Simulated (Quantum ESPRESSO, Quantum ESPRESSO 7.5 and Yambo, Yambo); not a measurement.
**Mg2Ge (Fm-3m): G0W0 on several meshes in Yambo**

Wanted: mesh dependence of G0W0 for Mg2Ge (Fm-3m).

Method: PBE and many-body steps on it, plane waves, in Quantum ESPRESSO 7.5 and Yambo 5.3.0.

The database entry behind the starting cell differs from later determinations by our own check (0.1 to 0.3 % short, probably kX units), so it need not match the best structure at ambient conditions.

### 1. The starting structure

It takes space group Fm-3m (No. 225, cubic). The conventional cell has a = 6.378 Å, b = 6.378 Å, c = 6.378 Å, α = 90.00°, β = 90.00°, γ = 90.00°. Nearest to Mg lie 4 Ge at 2.76 Å. Nearest to Ge lie 8 Mg at 2.76 Å. Farther neighbours are not listed.

The cell and positions come from the Crystallography Open Database and are kept as given unless a step says otherwise.

### 2. Empty states on the mesh, 4×4×4 mesh, 291 bands

This step: Quantum ESPRESSO 7.5; DFT, PBE, plane waves, norm-conserving pseudopotentials.

The sums over transitions need many empty states on a uniform mesh; this step solves for them.

pw.in reads:

```
&control
  calculation = 'nscf'
  prefix = 'x'
  outdir = 'o'
  pseudo_dir = 'pseudo'
/
&system
  ibrav = 0
  nat = 3
  ntyp = 2
  ecutwfc = 116.0
  nbnd = 291
  force_symmorphic = .true.
/
&electrons
  conv_thr = 1e-9
  electron_maxstep = 80
  diago_full_acc = .true.
  diago_thr_init = 5e-6
/
ATOMIC_SPECIES
  Mg 24.305 Mg.upf
  Ge 72.63 Ge.upf
CELL_PARAMETERS angstrom
  0.0000000000 3.1890000000 3.1890000000
  3.1890000000 0.0000000000 3.1890000000
  3.1890000000 3.1890000000 -0.0000000000
ATOMIC_POSITIONS crystal
  Mg 0.2500000000 0.2500000000 0.2500000000
  Mg 0.7500000000 0.7500000000 0.7500000000
  Ge 0.0000000000 0.0000000000 0.0000000000
K_POINTS automatic
  4 4 4 0 0 0
```

The run is started by

```bash
$ OMP_NUM_THREADS=1 mpirun -n 4 pw.x -nk 4 -in pw.in > pw.out
```

What it wrote:

```text
Program PWSCF v.7.5 starts

     This program is part of the open-source Quantum ESPRESSO suite
     for quantum simulation of materials; please cite
         "P. Giannozzi et al., J. Phys.:Condens. Matter 21 395502 (2009);
         "P. Giannozzi et al., J. Phys.:Condens. Matter 29 465901 (2017);
         "P. Giannozzi et al., J. Chem. Phys. 152 154105 (2020);
     in publications or presentations arising from this work. More details at

     Atomic positions and unit cell read from directory:
     o/x.save/

     Message from routine setup:
[...]
51.2502  51.5717  51.5717  51.8001  51.9257  51.9257  52.5018  52.5018
     [... 25 further rows ...]
   143.8331 144.2251 144.2251 145.1304 145.7524 145.7524 146.8001 148.0562
   148.0562 148.8229 148.8229

          k = 0.3536 0.0000 0.0000 (  9229 PWs)   bands (ev):

     [... further k-points ...]

     highest occupied, lowest unoccupied level (ev):     7.5212    7.6559

     XML data file, pseudopotentials, collected wavefunctions

=------------------------------------------------------------------------------=
   JOB DONE.
=------------------------------------------------------------------------------=
```

It took 49 s on 4 MPI ranks of Arm Neoverse V2, shared host; peak memory 1.1 GiB.

This step gave:

```yaml
gap: 0.1347 eV
k_of_the_valence_top: 0, 0, 0
k_of_the_conduction_bottom: 0, -0.5, -0.5
least_direct_gap: 1.045 eV
k_points_computed: 8
lowest_point_of_the_top_converged_band_above_the_valence_top: 137.0918 eV
```

On this mesh the gap is 0.135 eV.

The density comes from a self-consistent run that is not shown.

### 3. Conversion and set-up

This step: Yambo 5.3.0; conversion and set-up on PBE, plane waves, norm-conserving pseudopotentials.

The states are converted to the many-body program's format and the q mesh is built.

The run is started by

```bash
$ (cd o/x.save; p2y > p2y.log; mv SAVE ../..); yambo > setup.log
```

What it wrote:

```text
 Yambo, version 5.3.0

 [02] CORE Variables Setup
 =========================

  [02.01] Unit cells
  ==================

  Cell kind             :  FCC
  Atoms in the cell     :  Mg  Ge
  number of Mg atoms    :  2
  number of Ge atoms    :  1

  List of atomic masses
  Mass of Mg    :  24.30500
  Mass of Ge    :  72.63000

  List of atomic coordinates    : [cc]
  Mg1       :  3.013168  3.013168  3.013168  order 1
  Mg2       :  9.039505  9.039505  9.039505  order 2
  Ge1       :  0.000000  0.000000  0.000000  order 3

[...]
==========================================

 IBZ Q-points                                      :   8
 BZ  Q-points                                      :   64

 K/Q-points units:
 rlu = crystal or reduced units; cc = cartesian coordinates; iku = interal k-units

 Q [1]          [rlu]:  0.000000  0.000000  0.000000
 Q [2]          [rlu]: -0.35706E-16 -0.79505E-17  0.25000
 Q [3]          [rlu]:  0.15901E-16  0.15901E-16 -0.50000
[...]
Q [7]          [rlu]:  0.20865E-16 -0.50000     -0.50000
 Q [8]          [rlu]:  0.250000 -0.500000 -0.250000

  [03.01] X indexes
  =================

   [03.01.01] Sigma indexes
   ========================

 [06] Game Over & Game summary
```

Hardware: 1 MPI rank.

### 4. 4×4×4

Now the one-shot GW correction: screening in the RPA, then the self-energy of the levels asked for.

This step: G0W0 on PBE, plane waves, norm-conserving pseudopotentials.

gw2.in reads:

```
HF_and_locXC
gw0
dyson
ppa
em1d
rim_cut
RandQpts= 1000000
RandGvec= 1 RL
EXXRLvcs= 116 Ry
VXCRLvcs= 464 Ry
Chimod= "HARTREE"
% BndsRnXp
 1 | 131 |
%
NGsBlkXp= 11.5 Ry
% LongDrXp
 1 | 1 | 1 |
%
% GbndRnge
 1 | 131 |
%
DysSolver= "n"
ExtendOut
PPAPntXp= 27.21138 eV
% QPkrange
 1 | 1 | 20 | 23 |
 7 | 7 | 20 | 23 |
%
```

The run is started by

```bash
$ OMP_NUM_THREADS=1 mpirun -n 4 yambo -F gw2.in -J gw2 -C gw2 > gw2.log
```

What it wrote:

```text
 Yambo, version 5.3.0

 [02] CORE Variables Setup
 =========================

  [... cell, symmetries and grids as in the set-up ...]

  [02.05] Energies & Occupations
  ==============================

  [X] === General ===
  [X] Electronic Temperature                        :  0.000000  0.000000 [eV K]
  [X] Bosonic    Temperature                        :  0.000000  0.000000 [eV K]
  [X] Finite Temperature mode                       : no
  [X] El. density                                   :  0.64752E+24 [cm-3]
  [X] Fermi Level                                   :  7.521219 [eV]

  [X] === Gaps and Widths ===
  [X] Conduction Band Min                           :  0.134711 [eV]
  [X] Valence Band Max                              :  0.000000 [eV]
  [X] Filled Bands                                  :  21
  [X] Empty Bands                                   :   22  291
  [X] Direct Gap                                    :  1.045468 [eV]
  [X] Direct Gap localized at k                     :  1
  [X] Indirect Gap                                  :  0.134711 [eV]
  [X] Indirect Gap between kpts                     :   1   7
  [X] Last valence band width                       :  2.717375 [eV]
  [X] 1st conduction band width                     :  2.645847 [eV]

 [03] Transferred momenta grid and indexing
 ==========================================

 IBZ Q-points                                      :   8
 BZ  Q-points                                      :   64

 K/Q-points units:
 rlu = crystal or reduced units; cc = cartesian coordinates; iku = interal k-units

 Q [1]          [rlu]:  0.000000  0.000000  0.000000
 Q [2]          [rlu]: -0.35706E-16 -0.79505E-17  0.25000
 Q [3]          [rlu]:  0.15901E-16  0.15901E-16 -0.50000
 Q [4]          [rlu]: -0.10433E-16  0.25000      0.25000
 Q [5]          [rlu]: -0.12489E-16  0.25000      0.50000
 Q [6]          [rlu]:  0.13632E-16  0.25000     -0.25000
 Q [7]          [rlu]:  0.20865E-16 -0.50000     -0.50000
 Q [8]          [rlu]:  0.250000 -0.500000 -0.250000

 [04] Coloumb potential Random Integration (RIM)
 ===============================================

  [04.01] RIM initialization
  ==========================

  * Diagonal components only detected *

  8 x (sBL volume)        :  0.070837 [a.u.]
  sBZ random points       :  1000000
  Points outside the sBZ  :   7968281
  RL volume               :  0.566695 [a.u.]
  Integrated volume       :  0.568951 [a.u.]

  [04.02] RIM integrals
  =====================

  Gamma point sphere radius             :  0.075053 [a.u.]
  Points outside the sphere             :   800476
  [Int_sBZ(q=0) 1/q^2]*(Vol_sBZ)^(-1/3) =:  7.776341
                                 should be <:  7.795600

  Summary of Coulomb integrals for non-metallic bands |Q|[au] RIM/Bare

  Q [1] 0.100000E-4 0.997530 * Q [2] 0.225734 1.069186
  Q [4] 0.260655 1.068537 * Q [6] 0.368622 1.029949
  Q [5] 0.432248 1.023412 * Q [3] 0.451468 1.020404
  Q [7] 0.521311 1.016961 * Q [8] 0.582843 1.014075

 [WARNING] [Xp] User bands 1-131 break level degeneracy

 [05] Dipoles
 ============

  [05.01] Setup: observables and procedures
  =========================================

 [06] Dynamic Dielectric Matrix (PPA)
 ====================================

 [WR./gw2//ndb.pp]---------------------------------------------------------------
  Brillouin Zone Q/K grids (IBZ/BZ)                :    8   64    8   64
  RL vectors                                       :  10849 [WF]
  Coulomb cutoff potential                         : none
  Electronic Temperature                           :  0.000000 [K]
  Bosonic    Temperature                           :  0.000000 [K]
  PPA    diel. fun.  energies                      : Perdew, Burke & Ernzerhof(X)+Perdew, Burke & Ernzerhof(C)
  wavefunctions                                    : Perdew, Burke & Ernzerhof(X)+Perdew, Burke & Ernzerhof(C)
  Global Gauge                                     : length
  X matrix size                                    :   339
  X band range                                     :    1  131
  X e/h energy range                               : -1.000000 -1.000000 [eV]
  X Time ordering                                  : R
  X Hxc Kernel                                     : HARTREE
  X Drude frequency                                :  0.000000  0.000000
  X poles                                          :  100.0000 [o/o]
  RL vectors in the sum                            :  10849
  [r,Vnl] included                                 : yes
  Field direction                                  :  0.577350E-5  0.577350E-5  0.577350E-5
  BZ energy Double Grid                            : no
  BZ energy DbGd points                            : 0
  BZ Q point size factor                           : -1.000000
  X Optical Averaged directions                    : none

 [07] Local Exchange-Correlation + Non-Local Fock
 ================================================

 [VXC] Plane waves :   74129
 [EXS] Plane waves :   9305

 QP @ state[ 1 ] K range:  1  1
 QP @ state[ 1 ] b range:  20  23
 QP @ state[ 2 ] K range:   7   7
 QP @ state[ 2 ] b range:  20  23

 [xc] Functional : Perdew, Burke & Ernzerhof(X)+Perdew, Burke & Ernzerhof(C)
 [xc] LIBXC used to calculate xc functional
  PP Number of Atomic Species                      :  2
  NLCC RL compoments                               :   74129
  PP Number of Atomic Species                      :  2
  NLCC RL compoments                               :   74129

 [xc] E_xc :  -39.00944 [Ha]
      E_xc :  -78.01889 [Ry]

  Local XC kind (lXC) : Perdew, Burke & Ernzerhof(X)+Perdew, Burke & Ernzerhof(C)
  Non-Local XC kind (nlXC) : Hartree-Fock

  Corrections @ K [1] :  [eV]
 <20|nlXC|20> = -12.52085 -0.42756E-17 <20|lXC|20> = -11.37913  0.23589E-16
 <21|nlXC|21> = -12.52091 -0.25586E-17 <21|lXC|21> = -11.37913 -0.82564E-16
 <22|nlXC|22> = -7.403091  0.70100E-17 <22|lXC|22> = -11.24699 -0.94338E-16
 <23|nlXC|23> = -5.742571  0.18099E-17 <23|lXC|23> = -9.833212  0.37765E-15

  Corrections @ K [7] :  [eV]
 <20|nlXC|20> = -12.55217 -0.37150E-18 <20|lXC|20> = -10.54796  0.41340E-16
 <21|nlXC|21> = -12.55218 -0.11514E-16 <21|lXC|21> = -10.54796  0.71040E-16
 <22|nlXC|22> = -4.872868 -0.59898E-17 <22|lXC|22> = -8.133529  0.70808E-16
 <23|nlXC|23> = -6.268955 -0.14700E-17 <23|lXC|23> = -9.742905  0.41303E-16

 [08] Dyson equation: Newton solver
 ==================================

  [08.01] G0W0 (W PPA)
  ====================

  [  GW  ] Bands range     :    1  131
  [GW/PPA] G damping       :  0.100000 [eV]

  QP @ state[ 1 ] K range:  1  1
  QP @ state[ 1 ] b range:  20  23
  QP @ state[ 2 ] K range:   7   7
  QP @ state[ 2 ] b range:  20  23

   Sc/G bands                                       :    1  131
   Sc/G damping                                     :  0.100000 ev
   Sc bands terminator                              : no
   Sx RL components                                 :   9305

   QP @ state[ 1 ] K range                          :  1  1
   QP @ state[ 1 ] b range                          :  20  23
   QP @ state[ 2 ] K range                          :   7   7
   QP @ state[ 2 ] b range                          :  20  23
   GF energies kind                                 : Perdew, Burke & Ernzerhof(X)+Perdew, Burke & Ernzerhof(C)
   GF WF`s kind                                     : Perdew, Burke & Ernzerhof(X)+Perdew, Burke & Ernzerhof(C)
   Xs energies kind                                 : Perdew, Burke & Ernzerhof(X)+Perdew, Burke & Ernzerhof(C)
   Xs WF`s kind                                     : Perdew, Burke & Ernzerhof(X)+Perdew, Burke & Ernzerhof(C)

 [11] Game Over & Game summary
```

Numbers from this step:

```
G0W0 gap on the points computed              : 0.4506 eV
starting gap on the mesh                     : 0.1347 eV
k of the valence top                         : 0, 0, 0
k of the conduction bottom                   : 0, -0.5, -0.5
least direct G0W0 gap on the computed points : 1.621 eV
Z at the valence top                         : 0.7764
Z at the conduction bottom                   : 0.7888
```

The gap on the mesh goes from 0.13 eV to 0.45 eV, a correction of +0.32 eV.

### 5. Empty states on the mesh, 2×2×2 mesh, 131 bands

This step: Quantum ESPRESSO 7.5; DFT, PBE, plane waves, norm-conserving pseudopotentials.

Changes to pw.in since step 2:

```diff
@@ -11,3 +11,3 @@
   ecutwfc = 116.0
-  nbnd = 291
+  nbnd = 131
   force_symmorphic = .true.
@@ -32,2 +32,2 @@
 K_POINTS automatic
-  4 4 4 0 0 0
+  2 2 2 0 0 0
```

The run is started by

```bash
$ OMP_NUM_THREADS=1 mpirun -n 4 pw.x -nk 4 -in pw.in > pw.out
```

What it wrote:

```text
[banner, memory and clock lines left out]
Program PWSCF v.7.5 starts

     Atomic positions and unit cell read from directory:
     o/x.save/

     Message from routine setup:
     using ibrav=0 with symmetry is DISCOURAGED, use correct ibrav instead

     Message from routine divide_et_impera:
     suboptimal parallelization: some nodes have no k-points

     G-vector sticks info

     bravais-lattice index     =            0
     lattice parameter (alat)  =       8.5225  a.u.
     unit-cell volume          =     437.7137 (a.u.)^3
     number of atoms/cell      =            3
[...]
-155.2769-102.4054-102.4054-102.4054 -68.6285 -68.6285 -35.4012 -35.4009
[...]
[... 5 further rows ...]
[...]
81.1322  82.0187  82.0219

          k =-0.7071 0.0000 0.0000 (  9272 PWs)   bands (ev):

  -155.2769-102.4054-102.4054-102.4054 -68.6289 -68.6280 -35.4111 -35.4092
[...]
50.0977  50.6510  50.6510  50.8859  51.1455  51.1682  51.1682  52.1172
     [... 5 further rows ...]
    75.7544  75.9715  76.0239  76.9839  77.9154  78.1797  78.9671  78.9671
    79.8970  80.4615  80.4615

     highest occupied, lowest unoccupied level (ev):     7.5212    7.6559

     XML data file, pseudopotentials, collected wavefunctions
```

Wall time 7.8 s (4 MPI ranks); peak memory 0.57 GiB.

This step gave:

```
gap                                                           : 0.1347 eV
k of the valence top                                          : 0, 0, 0
k of the conduction bottom                                    : 0, -0.5, -0.5
least direct gap                                              : 1.045 eV
k points computed                                             : 3
lowest point of the top converged band, above the valence top : 72.9403 eV
```

On this mesh the gap is 0.135 eV.

(Part 1 of 2 ends here.)

[Paths, hosts, dates, memory and timing lines, banners, echoed tables and standing remarks are left out of the program output.]

[Logs are printed without paths, hosts, clocks, repeated set-up lines and the standing remarks that a program may print on its own settings, such as how far it seeks lower states.]

[Runs of the session that timed out or met a known fault of the program may be left out.]

[Hosts, paths, dates, database ids (printed as entryN), source tags and the programs' standing remarks are cut or masked in the printed files.]
